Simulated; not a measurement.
## Beyond Born charges in BAs

Aim: the second moment of the charge that a moving atom induces in BAs.

Program: an electronic-structure code. Level of theory: DFT LDA, scalar-relativistic, plane waves, norm-conserving pseudopotentials. Results are calculated unless marked as measured.

## (1) Set-up

It takes space group F-43m (No. 216, cubic). The conventional cell has a = 4.777 Å, b = 4.777 Å, c = 4.777 Å, α = 90.00°, β = 90.00°, γ = 90.00°. Nearest to B lie 4 As at 2.07 Å. Nearest to As lie 4 B at 2.07 Å. Farther neighbours are not listed.

## (2) Run at the given cell

The cell keeps its given size, so that the results do not carry the functional's error in volume. Symmetry or small forces leave the ions in place.

File input.yaml:

```yaml
crystal:
  lattice:
    - [0.0, 2.3885, 2.3885]
    - [2.3885, 0.0, 2.3885]
    - [2.3885, 2.3885, 0.0]
  atoms:
    - { symbol: B, position: [0.0, 0.0, 0.0] }
    - { symbol: As, position: [0.75, 0.75, 0.75] }
kpoints:
  mp_grid: { grid: [10, 10, 10] }
hamiltonian:
  xc: lda
  pseudopotentials: { kind: nc }
scf:
  occupations: { method: gaussian, width: 0.02 }
output:
  forces: true
  stress: true
  eigenvalues: true
  populations: true
```

Command:

```bash
$ dft run input.yaml --threads 8 --pin off --max-ram 14336MiB --backend cpu --events-out ev --progress --plain --runs-dir out
```

Numbers of over 12 decimals in the logs are rounded to 6 here.

Log:

```text
Engine: dft, aarch64-unknown-linux-gnu
Pseudopotentials: kind: nc
Pseudopotential: B, nc, valence charge 3, recommended cutoff 1034.032677 eV (normal), B.nc.paw (PseudoDojo's, or run here from an input of PseudoDojo's)
Pseudopotential: As, nc, valence charge 15, recommended cutoff 1088.45545 eV (normal), As.nc.paw (PseudoDojo's, or run here from an input of PseudoDojo's)
Functional definition: SPW92
  exchange = slater_x
  correlation = pw_c
Crystal: 2 atoms, lattice volume = 27.252 Å³
Basis set: ecut = 1088.45545 eV, 2229 PW (Γ)
Bands: 13, of which v1, the nominal top of the filled ones, is band 9 counted from 1 (8 counted from 0)
Symmetry: 24 space group operations
Space group: F-43m (ITA 216), of the structure as read, at distance tolerance 3.0e-5 Å
k-points: 47 of 1000 (time reversal used)
Non-local potential: B, projectors of the file, l = 0: 2, l = 1: 2
Non-local potential: As, projectors of the file, l = 0: 2, l = 1: 2, l = 2: 2
Initial density: superposition of atomic densities (chi_scale 0.1, normalization cell, long waves kept (reshape's long-wave potential 0.00 eV rms))
Initial wavefunctions: pseudopotential atomic-orbital guess
Functional: x = slater, c = lda
SCF iter   1: F=—  HF=-2965.011565 eV  |F-HF|=—  |Δ(HF+E_count)|=         —  Δρ=7.92e-2  dr2=2.25e0  ethr=3.10e-3  ⟨swp⟩=6.0  Hψ=3837  notcnv=0
preconditioner: auto → none  [insulator: Δε(μ)=1.796 eV  Ē_g=12.409 eV  σ=0.020 eV  W_gap=1.00  n_scr=8 (ndim 8)  ℏωp=20.1 eV  f_vac=0.000  D(μ)=0.00/eV (n_scr^D=0)  ε∞_Penn≈3.6]
SCF iter   2: F=—  HF=-2964.321829 eV  |F-HF|=—  |Δ(HF+E_count)|=   6.90e-1  Δρ=2.61e-2  dr2=1.65e-1  ethr=3.10e-3  ⟨swp⟩=3.0  Hψ=1495  notcnv=0
SCF iter   3: F=—  HF=-2964.277708 eV  |F-HF|=—  |Δ(HF+E_count)|=   4.41e-2  Δρ=1.10e-2  dr2=2.07e-2  ethr=9.17e-4  ⟨swp⟩=2.9  Hψ=1017  notcnv=0
SCF iter   4: F=—  HF=-2964.273029 eV  |F-HF|=—  |Δ(HF+E_count)|=   4.68e-3  Δρ=2.99e-3  dr2=1.52e-3  ethr=1.15e-4  ⟨swp⟩=2.0  Hψ=826  notcnv=0
SCF iter   5: F=—  HF=-2964.272760 eV  |F-HF|=—  |Δ(HF+E_count)|=   2.69e-4  Δρ=3.29e-4  dr2=1.42e-5  ethr=8.42e-6  ⟨swp⟩=2.3  Hψ=752  notcnv=0
SCF iter   6: F=—  HF=-2964.272737 eV  |F-HF|=—  |Δ(HF+E_count)|=   2.32e-5  Δρ=4.81e-5  dr2=3.59e-7  ethr=7.86e-8  ⟨swp⟩=2.1  Hψ=946  notcnv=0
SCF iter   7: F=-2964.272737 eV  HF=-2964.272737 eV  |F-HF|=5.83e-9  |Δ(HF+E_count)|=   8.44e-8  Δρ=8.84e-6  dr2=1.20e-8  ethr=5.56e-10  ⟨swp⟩=6.7  Hψ=3075  notcnv=0
SCF 1 converged in 7 iterations: F = -2964.272737 eV  dr2 = 1.20e-8
SCF converged after 7 iterations
Free energy (F): -2964.272737 eV
Harris-Foulkes:  -2964.272737 eV  (|F-HF|=5.83e-9)
Internal energy: -2964.272737 eV  (E = F + TS)
E sigma→0 (E₀):  -2964.272737 eV
Fermi energy:    11.629928 eV
--- Per-component energies (eV) ---
  E_band       = -212.871682
  E_kinetic    = 2126.620116
  E_local      = -2141.247908  (includes V_loc(G=0)·N_el)
  E_nonlocal   = -1384.202268
  E_hartree    = 830.352983
  E_xc         = -670.020662
  E_vxc        = -474.747395  (∫ρ·V_xc dr)
  E_ewald      = -1725.774997
  E_smearing   = -0.000000  (= −TS)
  E_closure    = -0.000000  (closes the sum)
  Σ components = -2964.272737   (vs F -2964.272737, Δ=0.00e0)
--- Forces (eV/Å), atoms counted from 1 ---
  atom   1  B     -0.00000000     0.00000000     0.00000000
  atom   2  As     0.00000000    -0.00000000     0.00000000
  max |Σ_I F_I| component: 1.48e-16 eV/Å
--- Stress (GPa, compression-positive) ---
       -3.929627       0.000000      -0.000000
       -0.000000      -3.929627       0.000000
       -0.000000       0.000000      -3.929627
  P = ⅓ Tr σ = -3.9296 GPa (-39.296 kbar)
--- Band table (eV; the first three rows and the last of 47) ---
  k-point 0: bands = [... 5 lower, -4.3321, 11.0599, 11.0599, 11.0599, 14.3245, 14.3245, 14.3245, 15.7104]
  k-point 1: bands = [... 5 lower, -4.1687, 9.6714, 10.7596, 10.7596, 14.4526, 14.7201, 14.7201, 16.5910]
  k-point 2: bands = [... 5 lower, -3.6868, 7.3143, 10.1874, 10.1874, 14.2395, 15.4352, 15.4352, 18.1864]
  k-point 46: bands = [... 5 lower, -0.0772, 3.0735, 5.6993, 5.9504, 15.5694, 15.8461, 18.8758, 18.9104]
--- Löwdin populations: 2 sites ---
  site symbol       q [e]
     0      B      3.6216
     1     As     14.3424
  spilling = 0.001997 (of n_electrons = 18.000000)
```

Run time: 1.8 s. Hardware: 8 threads of Arm Neoverse N1, shared host; peak memory 0.41 GiB; 12 s of CPU time.

The column dr2 measures how far the density is from self-consistency, as an energy; F and HF (Harris–Foulkes) agree once it is small.

Numbers from this step:

```yaml
free_energy: -2964.2727 eV
pressure: -3.930 GPa
energy_per_atom: -1482.1364 eV
volume_per_atom: 13.63 Å³
vbm_k: 0, 0, 0
cbm_k: 0, 0.4, 0.4
gap_on_the_ground_state_mesh: 1.140 eV
direct_gap_on_the_ground_state_mesh: 3.265 eV
```

At this level the gap is 1.14 eV on the k-mesh of the self-consistent run, which can miss the band edges.

## (3) Dynamical quadrupoles, k-mesh 10×10×10

Beyond the dipole, a moving atom induces a quadrupole, which enters the long-range coupling of acoustic modes.

input.yaml, the sections that differ from step 2:

```yaml
scf:
  occupations: { method: fixed }
output:
  eigenvalues: true
phonons:
  method: dfpt
  dielectric: true
  rigid_motions: translations
  dynamical_quadrupoles: true
# crystal, kpoints, hamiltonian: as in step 2
```

Log:

```text
[...]
Crystal: 2 atoms, lattice volume = 27.252 Å³
Basis set: ecut = 1088.45545 eV, 2229 PW (Γ), exchange–correlation on 80×80×80 points (8 copies of the dense FFT grid, shifted against one another)
Bands: 13, of which v1, the nominal top of the filled ones, is band 9 counted from 1 (8 counted from 0)
Symmetry: 24 space group operations
k-points: 171 of 1000 (irreducible under 4 space group operations, time reversal used)
[...]
SCF iter   1: F=—  HF=-2965.011632 eV  |F-HF|=—  |Δ(HF+E_count)|=         —  Δρ=7.92e-2  dr2=2.25e0  ethr=3.10e-3  ⟨swp⟩=4.4  Hψ=11458  notcnv=0  defer=313
[...]
SCF iter   9: F=-2964.272737 eV  HF=-2964.272737 eV  |F-HF|=3.18e-12  |Δ(HF+E_count)|=  4.00e-11  Δρ=2.44e-7  dr2=4.29e-12  ethr=1.00e-12  ⟨swp⟩=9.0  Hψ=12953  notcnv=0
SCF 1 converged in 9 iterations: F = -2964.272737 eV  dr2 = 4.29e-12
NSCF: frozen V_eff on 2 k-points
DFPT response loops at Γ: preconditioner auto → none (the input reference at scf.mixing.eps_inf says where Resta's filter doesn't serve); β = 0.50; Broyden in place of MSR1
WARN: field response: the 10×10×10 k-mesh looks too coarse for the field response at k = (0.0000, 0.0000, 0.0000), direct gap 3.265 eV: take ε∞, Z* and everything formed from them as unconverged in the mesh. The response there varies over an interband length of 2.59 Å as this mesh's differences read it, which a coarse mesh reads short; the mesh's real-space period, 33.8 Å, is under 14 times that, 36.2 Å: field_mesh: auto, beside no phonons.dynamical_quadrupoles, solves it inside a basis that this mesh spans and, under method: fd, where it gets none, on a denser mesh; else type a denser kpoints.mp_grid, and compare
phonons.dynamical_quadrupoles, q = [0.0137, 0.0225, 0.0190]: solved on the whole k mesh, with every displacement of the atoms that it solves, because it does not carry the k mesh onto itself
[...]
DFPT response loops at q = (0.013730, 0.022468, 0.019001) (fractional): preconditioner auto → none (the input reference at scf.mixing.eps_inf says where Resta's filter doesn't serve); β = 0.50; Anderson in place of MSR1; while a model of the screening serves, it and β = 1 on shorter waves in the place of filter and β
[...]
SCF converged after 9 iterations
Free energy (F): -2964.272737 eV
[...]
Internal energy: -2964.272737 eV  (E = F + TS)
E sigma→0 (E₀):  -2964.272737 eV
Fermi energy:    11.059936 eV
[...]
--- Band table (eV; the first three rows and the last of 171) ---
  k-point 0: bands = [... 5 lower, -4.3321, 11.0599, 11.0599, 11.0599, 14.3245, 14.3245, 14.3245, 15.7104]
  k-point 1: bands = [... 5 lower, -4.1686, 9.6714, 10.7597, 10.7597, 14.4526, 14.7201, 14.7201, 16.5911]
  k-point 2: bands = [... 5 lower, -3.6868, 7.3144, 10.1874, 10.1874, 14.2395, 15.4353, 15.4353, 18.1864]
  k-point 170: bands = [... 5 lower, -0.2726, 3.1849, 5.3605, 6.5601, 15.7478, 16.7425, 17.8912, 19.0860]
--- Phonons (Γ-DFPT): 2 representative perturbations + reference, on 171 of 1000 k-points (Σ response iterations 11) ---
  k mesh reduced under 4 symmetry operations, with k and −k counted as one. Each operation leaves every solved perturbation unchanged. A smaller set is not considered because the run solves the response to a homogeneous field
  ASR residual: 2.903e-4 → 0.000e0 eV/Å²; symmetrization residual: 5.122e-6 eV/Å²
  ASR residual per site (eV/Å²): 4.32e-5 2.90e-4
  Γ frequencies (cm⁻¹): 0.00 0.00 0.00 680.69 680.69 680.69
  ε∞ (high-frequency dielectric tensor):
        9.637741     0.000000     0.000000
       -0.000000     9.637741    -0.000000
        0.000000     0.000000     9.637741
  ε⁰ (static dielectric tensor: ions relaxed, cell fixed):
        9.724079     0.000000    -0.000000
       -0.000000     9.724079     0.000000
        0.000000     0.000000     9.724079
  ε⁰ − ε∞ (ionic part):
        0.086338     0.000000    -0.000000
        0.000000     0.086338     0.000000
       -0.000000     0.000000     0.086338
  softest optical mode at Γ: 680.69 cm⁻¹; the repairs (sum rule, projections) moved no ω² at Γ by more than (1.36 cm⁻¹)²
  Born effective charges Z* (e; rows j = field, columns β = displacement):
    site 0:
        -0.45750   -0.00000    0.00000
         0.00000   -0.45750    0.00000
        -0.00000   -0.00000   -0.45750
    site 1:
         0.45750    0.00000   -0.00000
        -0.00000    0.45750   -0.00000
         0.00000    0.00000    0.45750
  Z* charge neutrality: 1.283e-5 e pre-enforcement
  k-mesh period / interband length: 33.8 Å / 2.59 Å = 13.05 at k = (0.0000, 0.0000, 0.0000), direct gap 3.265 eV — UNDER 14: by this measure the k-mesh is too coarse for the response
  optical modes at Γ without the LO–TO term, one row a degenerate level:
      ω (cm⁻¹)  modes    IR ((D/Å)²/amu)
        680.69      3             1.5334
  optical modes at Γ + LO–TO along q̂ = [1.0000, 0.0000, 0.0000]:
      ω (cm⁻¹)  modes    IR ((D/Å)²/amu)
        680.69      2             1.0223
        683.73      1             0.5111
  optical modes at Γ + LO–TO along q̂ = [0.0000, 1.0000, 0.0000]:
      ω (cm⁻¹)  modes    IR ((D/Å)²/amu)
        680.69      2             1.0223
        683.73      1             0.5111
  optical modes at Γ + LO–TO along q̂ = [0.0000, 0.0000, 1.0000]:
      ω (cm⁻¹)  modes    IR ((D/Å)²/amu)
        680.69      2             1.0223
        683.73      1             0.5111
  Dynamical quadrupoles Q (e·Å), at zero macroscopic field:
    site 0          xx        yy        zz        yz        xz        xy
      x         0.0000    0.0000    0.0000   -4.0104    0.0000   -0.0000
      y        -0.0000    0.0000   -0.0000   -0.0000   -4.0104    0.0000
      z         0.0000    0.0000    0.0000   -0.0000   -0.0000   -4.0104
    site 1          xx        yy        zz        yz        xz        xy
      x        -0.0000   -0.0000   -0.0000    3.9101   -0.0000    0.0000
      y         0.0000    0.0000    0.0000    0.0000    3.9101   -0.0000
      z        -0.0000   -0.0000    0.0000    0.0000    0.0000    3.9101
  Q's dependence on the step in q: 1.51e-2 e·Å; a scale of what the loops' stops leave: 4.05e-5 e·Å; fit residual: 4.14e-5 e·Å
  Born charges from the same solves miss those of the field response on the same k-mesh (before the sum rule is enforced) by 9.62e-3 e
  Clamped-ion proper piezoelectric tensor, from the sum of Q over the cell (C/m²):
                    xx        yy        zz        yz        xz        xy
      x       -0.00000   0.00000   0.00000   0.02950  -0.00000   0.00000
      y        0.00000   0.00000   0.00000  -0.00000   0.02950  -0.00000
      z       -0.00000   0.00000   0.00000   0.00000  -0.00000   0.02950
```

The job ended after 12 min (8 threads; peak memory 8.4 GiB).

Numbers from this step:

```yaml
cbm_k: 0.4, 0, 0.4
gamma_frequencies: 0, 0, 0, 680.7, 680.7, 680.7 cm⁻¹ (negative: imaginary), no LO-TO term
point_group: -43m
```

ε∞:

```
9.64 0.00 0.00
0.00 9.64 0.00
0.00 0.00 9.64
```

Born charge (rows field, columns displacement) (e), principal values of the symmetric part by kind of site:

| atom | atoms with these values | low | middle | high | mean |
| --- | --- | --- | --- | --- | --- |
| B1 | 1 | -0.4575 | -0.4575 | -0.4575 | -0.4575 |
| As2 | 1 | 0.4575 | 0.4575 | 0.4575 | 0.4575 |

In full for B1:

```
-0.4575  0.0000  0.0000
 0.0000 -0.4575  0.0000
 0.0000  0.0000 -0.4575
```

ε₀ (ions relaxed, fixed cell):

```
9.72 0.00 0.00
0.00 9.72 0.00
0.00 0.00 9.72
```

No LO-TO term; unit eigenvectors of the mass-weighted matrix. Modes at Γ, with each element's share of the kinetic energy:

| mode | frequency (cm⁻¹) | symmetry | B % | As % |
| --- | --- | --- | --- | --- |
| 1 | 0.0 | T2 | 13 | 87 |
| 2 | 0.0 | T2 | 13 | 87 |
| 3 | 0.0 | T2 | 13 | 87 |
| 4 | 680.7 | T2 | 87 | 13 |
| 5 | 680.7 | T2 | 87 | 13 |
| 6 | 680.7 | T2 | 87 | 13 |

Displacements in mode 6 (680.7 cm⁻¹), the largest set to 1:
```
B1   0.00  1.00  0.00
As2  0.00 -0.14  0.00
```

Transverse modes. Infrared lines, with heights relative to the strongest:

| position (cm⁻¹) | label | IR intensity ((D/A)^2/amu), degenerate modes summed, relative |
| --- | --- | --- |
| 681 | T2 | 100 |

The reflectivity, E along x has structure finer than the step of the table below, so its rows give means over 50 cm⁻¹, whole bins alone (the curve runs from 5 to 1139 cm⁻¹). Peaks (cm⁻¹: height): 674.8: 0.308.

Lorentz oscillators from the run's modes, damping 2 % of each frequency (typed, at least 3 cm⁻¹). The reflectivity, E along x by wavenumber; means over each step:

wavenumber (cm⁻¹), reflectivity, E along x and a bar from the least value:
```
       50      0.265 ##############
      100      0.265 ##############
      150      0.265 ##############
      200      0.265 ##############
      250      0.265 ##############
      300      0.265 ##############
      350      0.265 ##############
      400      0.265 ##############
      450      0.266 ##############
      500      0.267 ###############
      550      0.268 ################
      600      0.271 ###################
      650      0.284 ##############################
      700      0.249 
      750      0.254 #####
      800      0.258 ########
      850      0.260 #########
      900      0.261 ##########
      950      0.261 ##########
     1000      0.261 ##########
     1050      0.262 ###########
     1100      0.262 ###########
```

Quadrupole components over 0.05 e·Å (displacement β, moment γδ):

| atom | β | γδ | Q (e·Å) |
| --- | --- | --- | --- |
| B1 | x | yz | -4.01 |
| B1 | y | xz | -4.01 |
| B1 | z | xy | -4.01 |
| As2 | x | yz | 3.91 |
| As2 | y | xz | 3.91 |
| As2 | z | xy | 3.91 |

(Continued in part 2 of 2.)

[Launcher and loader lines and one remark on files are left out of these logs.]

[Logs are printed without paths, hosts, clocks, repeated set-up lines and the standing remarks that a program may print on its own settings, such as how far it seeks lower states.]

[Hosts, paths, dates, database ids (printed as entryN), source tags and the programs' standing remarks are cut or masked in the printed files.]
